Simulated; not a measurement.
# Ti_i (4-fold void) (0) in a 96-atom cell of TiO2 (I4_1/amd)

One charge state (0) of a self-interstitial in TiO2 (I4_1/amd), run in a cell of 96 host atoms with 1 Ti put in.

Calculated with an electronic-structure code; plane-wave PAW DFT, r2SCAN; relaxation and single points of a defect supercell.

### Step 1. Set-up

The cell holds 97 atoms: 33 Ti and 64 O. Cell: a = 10.684 Å, b = 10.684 Å, c = 9.593 Å, α = 90.0°, β = 90.0°, γ = 90.0°. It derives from TiO2 (space group I4_1/amd). Nearest the centre at fractional (0.525, 0.475, 0.410): Ti97 at 0.00 Å, O85 at 1.98 Å, O66 at 1.98 Å, O81 at 1.98 Å, O12 at 1.98 Å, Ti77 at 2.46 Å, Ti8 at 2.46 Å, Ti75 at 2.57 Å.

The host's dielectric constants go in as inputs: (6.86, 6.86, 6.30) for the electrons alone, (65.68, 65.68, 30.22) with the ions, computed on the host (DFPT, PBEsol, on the r2SCAN cell), and a cell off the functional's own equilibrium shifts the ionic part.

The cell's shortest repeat is 9.6 Å.

### Step 2. Relaxation, r2SCAN

Random displacements of about 0.05 Å break the site symmetry at the start, so that the relaxation can reach a distorted minimum if there is one. Forces are taken at one point at (¼, ¼, ¼).

q0.relax/input.yaml reads:

```yaml
crystal:
  lattice:
    - [3.77722781, 3.77722781, 0.0]
    - [-3.77722781, 3.77722781, 0.0]
    - [0.0, 0.0, 9.59309384]
  atoms:
    - { symbol: Ti, position: [0.0, 0.0, 0.0] }
    - { symbol: Ti, position: [0.0, 0.5, 0.5] }
    - { symbol: Ti, position: [0.5, 0.0, 0.5] }
    - { symbol: Ti, position: [0.5, 0.5, 0.0] }
    - { symbol: Ti, position: [0.25, 0.25, 0.25] }
    - { symbol: Ti, position: [0.25, 0.75, 0.75] }
    - { symbol: Ti, position: [0.75, 0.25, 0.75] }
    - { symbol: Ti, position: [0.75, 0.75, 0.25] }
    - { symbol: O, position: [0.25, 0.25, 0.45716038] }
    - { symbol: O, position: [0.25, 0.75, 0.95716038] }
    - { symbol: O, position: [0.75, 0.25, 0.95716038] }
    - { symbol: O, position: [0.75, 0.75, 0.45716038] }
    - { symbol: O, position: [0.0, 0.0, 0.20716038] }
    - { symbol: O, position: [0.0, 0.5, 0.70716038] }
    - { symbol: O, position: [0.5, 0.0, 0.70716038] }
    - { symbol: O, position: [0.5, 0.5, 0.20716038] }
    - { symbol: O, position: [0.25, 0.25, 0.04283962] }
    - { symbol: O, position: [0.25, 0.75, 0.54283962] }
    - { symbol: O, position: [0.75, 0.25, 0.54283962] }
    - { symbol: O, position: [0.75, 0.75, 0.04283962] }
    - { symbol: O, position: [0.0, 0.0, 0.79283962] }
    - { symbol: O, position: [0.0, 0.5, 0.29283962] }
    - { symbol: O, position: [0.5, 0.0, 0.29283962] }
    - { symbol: O, position: [0.5, 0.5, 0.79283962] }
  supercell: [2, 2, 1]
  defects:
    - { interstitial: { symbol: Ti, position: [0.525047, 0.474953, 0.409533] } }
basis:
  ecutwfc: 500
  xc_grid: 2
hamiltonian:
  xc: r2scan
  pseudopotentials: { kind: paw, paw: { folder: soft_1 } }
kpoints:
  mp_grid: { grid: [1, 1, 1], shift: [0.25, 0.25, 0.25] }
scf:
  occupations: { method: fixed }
  max_iter: 80
output:
  forces: true
  charged_corrections: { epsilon: [6.86, 6.86, 6.3], static_epsilon: [65.68, 65.68, 30.22] }
relax:
  f_tol: 0.02
  max_steps: 80
  random_displacement: { amplitude: 0.05, seed: 8089 }
checkpoint:
  write: "../q0.relax.run"
  compress: false
  write_wavefunctions: true
  write_every: 100000
```

Started as:

```
$ dft run input.yaml --threads 32 --pin off --max-ram 56524MiB --backend cuda --events-out ev --progress --plain --runs-dir out --max-vram 78GiB
```

Numbers of over 12 decimals in the logs are rounded to 6 here.

The program printed:

```text
[... repeated set-up lines and file paths are left out, and long positions are rounded to six places ...]
Engine: dft, aarch64-unknown-linux-gnu
Pseudopotentials: kind: paw
Pseudopotential: Ti, paw, valence charge 12, recommended cutoff 500 eV (meta_gga), soft_1/Ti.paw
Pseudopotential: O, paw, valence charge 6, recommended cutoff 500 eV (meta_gga), soft_1/O.paw
Functional definition: r2SCAN
  parameter k0 = 0.174
  parameter k1 = 0.065
  parameter a1 = 4.9479
  exchange = r2scan_x(k0 = k0, k1 = k1, a1 = a1)
  correlation = r2scan_c
[...]
Crystal: 97 atoms, lattice volume = 1094.952 Å³
Basis set: ecut = 500 eV, 27819 PW (Γ), exchange–correlation on 160×160×144 points (8 copies of the dense FFT grid, shifted against one another)
Bands: 487, of which v1, the nominal top of the filled ones, is band 390 counted from 1 (389 counted from 0)
Symmetry: 1 space group operations
k-points: 1
Non-local potential: Ti, projectors of the file, l = 0: 3, l = 1: 2, l = 2: 3, l = 3: 1
Non-local potential: O, projectors of the file, l = 0: 2, l = 1: 2, l = 2: 1
PAW form: soft (Blöchl's): semilocal exchange-correlation on the pseudo side does not see the compensation charge
PAW frozen core: Ti, regenerated for the run's functional (the file was generated under x = pbe(κ = 0.804, μ = 0.219515), c = pbe(β = 0.066725))
PAW frozen core: O, regenerated for the run's functional (the file was generated under x = pbe(κ = 0.804, μ = 0.219515), c = pbe(β = 0.066725))
PAW one-centre angular grid: Ti, 590 points (default); XC on 160 Gauss nodes
PAW one-centre angular grid: O, 302 points (default); XC on 160 Gauss nodes
Initial density: superposition of atomic densities (chi_scale 0.1, normalization cell, long waves kept (reshape's long-wave potential 0.44 eV rms))
Initial wavefunctions: pseudopotential atomic-orbital guess
[...]
Functional: x = r2scan, c = r2scan; τ floored in thin density (d = 2e-4 eV/Å³)
SCF iter   1: F=—  HF=-119193.544363 eV  |F-HF|=—  |Δ(HF+E_count)|=         —  Δρ=1.01e-1  dr2=2.21e2  dr2_τ=1.28e1  ethr=3.10e-3  ⟨swp⟩=4.0  Hψ=1319  notcnv=0  defer=95
preconditioner: auto → Resta (q_TF=auto, 2.578 Å⁻¹)  ε∞=6.6  [insulator: Δε(μ)=0.026 eV  Ē_g=10.793 eV  n_scr=314 (ndim 8)  ℏωp=25.5 eV  f_vac=0.000  ε∞_Penn≈6.6]
SCF iter   2: F=—  HF=-119193.600207 eV  |F-HF|=—  |Δ(HF+E_count)|=   5.58e-2  Δρ=6.63e-2  dr2=6.68e1  dr2_τ=6.72e0  ethr=3.10e-3  ⟨swp⟩=3.0  Hψ=1153  notcnv=0  defer=90
[...]
SCF iter  15: F=-119183.333474 eV  HF=-119183.333474 eV  |F-HF|=4.30e-7  |Δ(HF+E_count)|=   2.53e-6  Δρ=1.78e-5  dr2=2.76e-6  dr2_τ=3.14e-7  ethr=1.28e-9  ⟨swp⟩=2.0  Hψ=1784  notcnv=0
SCF 1 converged in 15 iterations: F = -119183.333474 eV  dr2 = 2.76e-6
  greatest PAW one-centre occupation: 1.002 electrons in one spin orbital (limit 2), on the Ti atom at site 96 (counted from 0), in its partial waves of l = 1
relax step   1: F+E_penalty+E_count = -119183.33347430 eV  Δ(F+E_penalty+E_count) = +0.000e0 eV  max|allowed force component| = 3.924e0 eV/Å  Δτ_max = 0.0000 Å  (15 SCF iters, dr2 threshold 1.00e-5 eV, accepted)
[... the SCF cycles and remarks between the steps are left out from here to the last step ...]
relax step   2: F+E_penalty+E_count = -119186.55950853 eV  Δ(F+E_penalty+E_count) = -3.226e0 eV  max|allowed force component| = 1.727e0 eV/Å  Δτ_max = 0.1608 Å  (11 SCF iters, dr2 threshold 1.00e-4 eV, accepted)
relax step   3: F+E_penalty+E_count = -119187.70774620 eV  Δ(F+E_penalty+E_count) = -1.148e0 eV  max|allowed force component| = 7.521e-1 eV/Å  Δτ_max = 0.1953 Å  (11 SCF iters, dr2 threshold 1.00e-4 eV, accepted)
[...]
SCF 4 converged in 10 iterations: F = -119187.789323 eV  dr2 = 2.69e-5
relax step   4: F+E_penalty+E_count = -119187.78932273 eV  Δ(F+E_penalty+E_count) = -8.158e-2 eV  max|allowed force component| = 5.685e-1 eV/Å  Δτ_max = 0.2000 Å  (10 SCF iters, dr2 threshold 1.00e-4 eV, accepted)
[...]
SCF 5 converged in 8 iterations: F = -119187.631694 eV  dr2 = 5.07e-5
[...]
SCF 6 converged in 14 iterations: F = -119187.970724 eV  dr2 = 9.80e-8
[...]
SCF 7 converged in 10 iterations: F = -119188.047822 eV  dr2 = 3.16e-6
[...]
SCF 8 converged in 9 iterations: F = -119188.052216 eV  dr2 = 1.16e-6
[...]
SCF 9 converged in 9 iterations: F = -119188.055479 eV  dr2 = 6.25e-7
[...]
SCF 10 converged in 8 iterations: F = -119188.057309 eV  dr2 = 1.14e-7
[...]
SCF 11 converged in 8 iterations: F = -119188.057470 eV  dr2 = 9.97e-8
[...]
SCF 12 converged in 6 iterations: F = -119188.057742 eV  dr2 = 3.26e-7
[...]
SCF 13 converged in 5 iterations: F = -119188.057742 eV  dr2 = 5.73e-9
[...]
SCF 14 converged in 2 iterations: F = -119188.057742 eV  dr2 = 4.98e-9
[...]
- { symbol: O, position: [0.125912, 0.624154, 0.042883] }
    - { symbol: O, position: [0.123632, 0.876685, 0.544460] }
    - { symbol: O, position: [0.390366, 0.610067, 0.528784] }
    - { symbol: O, position: [0.375826, 0.874218, 0.042922] }
    - { symbol: O, position: [-0.000249, 0.499654, 0.793268] }
    - { symbol: O, position: [0.001110, 0.750909, 0.293395] }
    - { symbol: O, position: [0.249217, 0.499774, 0.294242] }
    - { symbol: O, position: [0.249853, 0.749390, 0.791823] }
    - { symbol: Ti, position: [0.499346, -0.000703, 0.000810] }
    - { symbol: Ti, position: [0.496043, 0.235217, 0.501407] }
    - { symbol: Ti, position: [0.753456, 0.001074, 0.499230] }
    - { symbol: Ti, position: [0.750724, 0.247680, 0.000985] }
    - { symbol: Ti, position: [0.625298, 0.126456, 0.248654] }
    - { symbol: Ti, position: [0.626608, 0.374391, 0.755793] }
    - { symbol: Ti, position: [0.876213, 0.125191, 0.751965] }
    - { symbol: Ti, position: [0.874905, 0.375789, 0.248341] }
    - { symbol: O, position: [0.628764, 0.127785, 0.458969] }
    - { symbol: O, position: [0.625674, 0.375752, 0.956681] }
    - { symbol: O, position: [0.874781, 0.125844, 0.958116] }
    - { symbol: O, position: [0.872957, 0.372209, 0.458970] }
    - { symbol: O, position: [0.499835, -3.231429459837898e-5, 0.207936] }
    - { symbol: O, position: [0.502411, 0.250434, 0.703989] }
    - { symbol: O, position: [0.750375, -0.000312, 0.708647] }
    - { symbol: O, position: [0.748699, 0.251170, 0.206169] }
    - { symbol: O, position: [0.624115, 0.125925, 0.042854] }
    - { symbol: O, position: [0.609962, 0.390473, 0.528889] }
    - { symbol: O, position: [0.876381, 0.123934, 0.544429] }
    - { symbol: O, position: [0.874171, 0.375884, 0.042882] }
    - { symbol: O, position: [0.499661, -0.000154, 0.793282] }
    - { symbol: O, position: [0.499670, 0.249624, 0.294264] }
    - { symbol: O, position: [0.750701, 0.001310, 0.293407] }
    - { symbol: O, position: [0.749355, 0.249905, 0.791758] }
    - { symbol: Ti, position: [0.499192, 0.499287, -0.000527] }
    - { symbol: Ti, position: [0.503326, 0.764880, 0.501410] }
    - { symbol: Ti, position: [0.764709, 0.503503, 0.501412] }
    - { symbol: Ti, position: [0.751186, 0.751193, -0.001983] }
    - { symbol: Ti, position: [0.629230, 0.629586, 0.242321] }
    - { symbol: Ti, position: [0.626870, 0.877382, 0.753330] }
    - { symbol: Ti, position: [0.877331, 0.626874, 0.753356] }
    - { symbol: Ti, position: [0.876230, 0.876492, 0.249039] }
    - { symbol: O, position: [0.630651, 0.630861, 0.463401] }
    - { symbol: O, position: [0.625996, 0.876399, 0.957157] }
    - { symbol: O, position: [0.876448, 0.626117, 0.957134] }
    - { symbol: O, position: [0.875444, 0.875657, 0.457570] }
    - { symbol: O, position: [0.499822, 0.500190, 0.221146] }
    - { symbol: O, position: [0.496381, 0.750805, 0.703785] }
    - { symbol: O, position: [0.750727, 0.496483, 0.703799] }
    - { symbol: O, position: [0.753733, 0.753939, 0.204247] }
    - { symbol: O, position: [0.626031, 0.625841, 0.038112] }
    - { symbol: O, position: [0.625074, 0.880749, 0.542526] }
    - { symbol: O, position: [0.880508, 0.625327, 0.542496] }
    - { symbol: O, position: [0.876061, 0.876095, 0.040192] }
    - { symbol: O, position: [0.500264, 0.500348, 0.796006] }
    - { symbol: O, position: [0.499599, 0.749912, 0.294440] }
    - { symbol: O, position: [0.749526, 0.499709, 0.294469] }
    - { symbol: O, position: [0.748255, 0.748308, 0.790845] }
    - { symbol: Ti, position: [0.499791, 0.499871, 0.430322] }
```

Wall time 14 s (1 × NVIDIA GB200 with 32 threads of Arm Neoverse V2, shared host); peak memory 2.1 GiB.

The steps of the relaxation:

| step | energy less that of the first step (eV) | largest force component (eV/Å) |
| --- | --- | --- |
| 1 | 0.0000 | 3.9240 |
| 2 | -3.2260 | 1.7265 |
| 3 | -4.3743 | 0.7521 |
| 4 | -4.4558 | 0.5685 |
| 5 | -4.2982 | 0.7452 |
| 6 | -4.6372 | 0.2280 |
| 7 | -4.7143 | 0.1008 |
| 8 | -4.7187 | 0.1040 |
| 9 | -4.7220 | 0.0473 |
| 10 | -4.7238 | 0.0426 |
| 11 | -4.7240 | 0.0369 |
| 12 | -4.7243 | 0.0097 |
| 13 | -4.7243 | 0.0093 |

Relaxation step 5 was tried and not accepted.

The atoms that moved most (Å, from the sites as typed, ahead of the random displacement, the mean shift of all atoms taken out):

| atom | dx | dy | dz | length |
| --- | --- | --- | --- | --- |
| Ti97 | -0.374 | -0.003 | 0.198 | 0.423 |
| O43 | 0.234 | 0.003 | -0.137 | 0.271 |
| O66 | -0.226 | 0.003 | -0.135 | 0.263 |
| Ti50 | 0.087 | -0.142 | 0.012 | 0.167 |
| Ti75 | 0.090 | 0.137 | 0.012 | 0.164 |
| Ti27 | -0.080 | -0.142 | 0.012 | 0.164 |
| Ti74 | -0.082 | 0.137 | 0.012 | 0.160 |
| O85 | 0.002 | 0.000 | 0.133 | 0.133 |

The largest force component ends at 0.0093 eV/Å, within the tolerance of 0.02 eV/Å. The energy fell by 4.72 eV, counted from the randomly displaced start.

Neighbours of Ti97 at the end:

| atom | distance (Å) |
| --- | --- |
| O43 | 1.909 |
| O66 | 1.909 |
| O12 | 2.003 |
| O81 | 2.003 |
| O85 | 2.007 |
| Ti8 | 2.652 |
| Ti77 | 2.662 |
| Ti50 | 2.909 |
| Ti27 | 2.910 |
| Ti75 | 2.912 |
| Ti74 | 2.912 |

### Step 3. Single point on the relaxed structure

Defect states can disperse in a cell of this size, so the energy is taken again at a 2×2×2 shifted mesh, on the relaxed structure. This run also reports how far each state near the gap is spread.

The sampling is now a 2×2×2 shifted mesh.

q0.point/input.yaml reads:

```yaml
crystal:
  checkpoint: "../q0.relax.run"
  host: checkpoint
basis:
  ecutwfc: 500
  xc_grid: 2
hamiltonian:
  xc: r2scan
  pseudopotentials: { kind: paw, paw: { folder: soft_1 } }
kpoints:
  mp_grid: { grid: [2, 2, 2], shift: [0.5, 0.5, 0.5] }
scf:
  occupations: { method: fermi_dirac, width: 0.01 }
  max_iter: 80
output:
  forces: true
  eigenvalues: true
  charged_corrections:
    epsilon: [6.86, 6.86, 6.3]
    static_epsilon: [65.68, 65.68, 30.22]
    defect_position: [0.525047, 0.474953, 0.409533]
  eigenstates: { localisation: true }
  populations: true
  band_densities: [{ bands: [v1, v1] }, { bands: [c1, c1] }]
  write_density: true
  write_potential: true
  volumetric_format: npy
checkpoint:
  read: "../q0.relax.run"
  write: "../q0.point.run"
  compress: false
  write_wavefunctions: false
  write_every: 100000
```

The program printed:

```text
crystal.checkpoint: the structure is that of <dir>, a `relax` run, at its step 13: its result, under r2scan at a charge of 0 e; 97 atoms read, 0 with a starting moment; crystal.structure_sha256 for th [...]
[...]
Crystal: 97 atoms, lattice volume = 1094.952 Å³
Basis set: ecut = 500 eV, 27819 PW (Γ), exchange–correlation on 160×160×144 points (8 copies of the dense FFT grid, shifted against one another)
Bands: 487, of which v1, the nominal top of the filled ones, is band 390 counted from 1 (389 counted from 0)
[...]
SCF iter   2: F=—  HF=-119188.024733 eV  |F-HF|=—  |Δ(HF+E_count)|=   3.45e-3  Δρ=5.61e-4  dr2=4.84e-3  dr2_τ=1.55e-4  ethr=1.86e-6  ⟨swp⟩=2.0  Hψ=3768  notcnv=0
[...]
SCF iter  12: F=—  HF=-119188.024945 eV  |F-HF|=—  |Δ(HF+E_count)|=   2.24e-8  Δρ=3.24e-6  dr2=1.61e-7  dr2_τ=4.41e-9  ethr=4.44e-11  ⟨swp⟩=2.0  Hψ=2673  notcnv=0
SCF iter  13: F=-119188.024945 eV  HF=-119188.024945 eV  |F-HF|=4.75e-8  |Δ(HF+E_count)|=   1.82e-8  Δρ=2.04e-6  dr2=5.83e-8  dr2_τ=2.05e-9  ethr=1.28e-11  ⟨swp⟩=12.0  Hψ=15553  notcnv=0
SCF 1 converged in 13 iterations: F = -119188.024945 eV  dr2 = 5.83e-8
[...]
SCF converged after 13 iterations
[...]
--- Löwdin populations: 97 sites ---
[...]
spilling = 0.003239 (of n_electrons = 780.000000)
--- Band densities, each state counted as filled ---
[...]
```

Elapsed: 5.5 s, on 1 × NVIDIA GB200 with 32 threads; peak memory 3.1 GiB; 45 s of CPU time.

Under r2SCAN at a 2×2×2 shifted mesh the largest force component on this structure is 0.09 eV/Å.

From eigenstates.tsv, first k-point; energies on the run's zero. The participation number counts the atoms that a state is spread over, of 97; bands count from 0.

| spin | band | energy (eV) | occupation | participation | largest share on | share |
| --- | --- | --- | --- | --- | --- | --- |
| both | 384 | 6.828 | 2.00 | 40.1 | O96 | 0.05 |
| both | 385 | 6.866 | 2.00 | 37.2 | O17 | 0.05 |
| both | 386 | 6.976 | 2.00 | 25.5 | O21 | 0.07 |
| both | 387 | 6.994 | 2.00 | 37.7 | O13 | 0.04 |
| both | 388 | 9.925 | 2.00 | 6.0 | Ti97 | 0.31 |
| both | 389 | 10.045 | 2.00 | 46.2 | Ti50 | 0.04 |
| both | 390 | 10.146 | 0.09 | 42.6 | Ti74 | 0.05 |
| both | 391 | 10.401 | 0.00 | 37.9 | Ti73 | 0.06 |
| both | 392 | 10.512 | 0.00 | 33.5 | Ti75 | 0.06 |
| both | 393 | 10.563 | 0.00 | 27.9 | Ti73 | 0.13 |
| both | 394 | 10.569 | 0.00 | 25.5 | Ti73 | 0.07 |

From the caveats of place-levels on the r2SCAN run of this state at a 2×2×2 shifted mesh, each cut to its opening words:

- charge 0: its sublattices stand up to 0.0117 Å off the host's, which by the two runs' forces adds about +0.01 eV to its energy against the host's, and moves the band [...]
- charge 0: its displacements don't fall off away from the defect: farther atoms stand 0.016 Å off the host's places

### Step 4. Summary of results

| Property | Result |
| --- | --- |
| charge | 0 |
| total moment | none, the run has no spin polarisation |
| energy over the lowest state of this charge, uncorrected | 0.16 eV |
| energy gained in the first finished relaxation of this state as set up | 4.72 eV, from the start as set up |
| largest displacement from the places given at the start | 0.42 Å |
| neighbours of Ti97 | O 1.91, O 1.91, O 2.00, O 2.00, O 2.01, Ti 2.65, Ti 2.66 Å |
| states at the filling edge | filled in part |

In words: At charge 0 the cell relaxes by 4.72 eV from its start (a figure that depends in part on that start) in its first finished relaxation; after the last one (r2SCAN) atoms stand up to 0.42 Å from the places given at the start. place-levels (r2SCAN) holds charge 0 at 2 μB (lowest) and 0 μB (0.16 eV over the lowest), and puts (+1/0) at 2.57 eV (with band filling) (no change of the lowest state) above the valence top, with a gap of 2.54 eV. Another run of this charge, with another spin or start, lies 0.16 eV lower under r2SCAN at a 2×2×2 shifted mesh, a margin that sampling or further relaxation can turn. The energy fell by 4.724 eV from the randomly displaced start; against the sites as typed, Ti97 ends farthest off, by 0.42 Å, once the mean shift is taken out. Under r2SCAN at a 2×2×2 shifted mesh, some levels at the filling edge are filled in part, under a smearing of 0.01 eV. Keep in mind: r2SCAN makes the gap too small and tends to spread out bound carriers.

[Logs are printed without paths, hosts, clocks, repeated set-up lines and the standing remarks that a program may print on its own settings, such as how far it seeks lower states.]

[Hosts, paths, dates, database ids (printed as entryN), source tags and the programs' standing remarks are cut or masked in the printed files.]

[A defect's name tells the site on which it was built; relaxed atoms can leave that site.]

[For some hosts the program warned that the k-mesh of the response run may be too coarse for force constants and the static dielectric constant; such warnings are not shown here.]
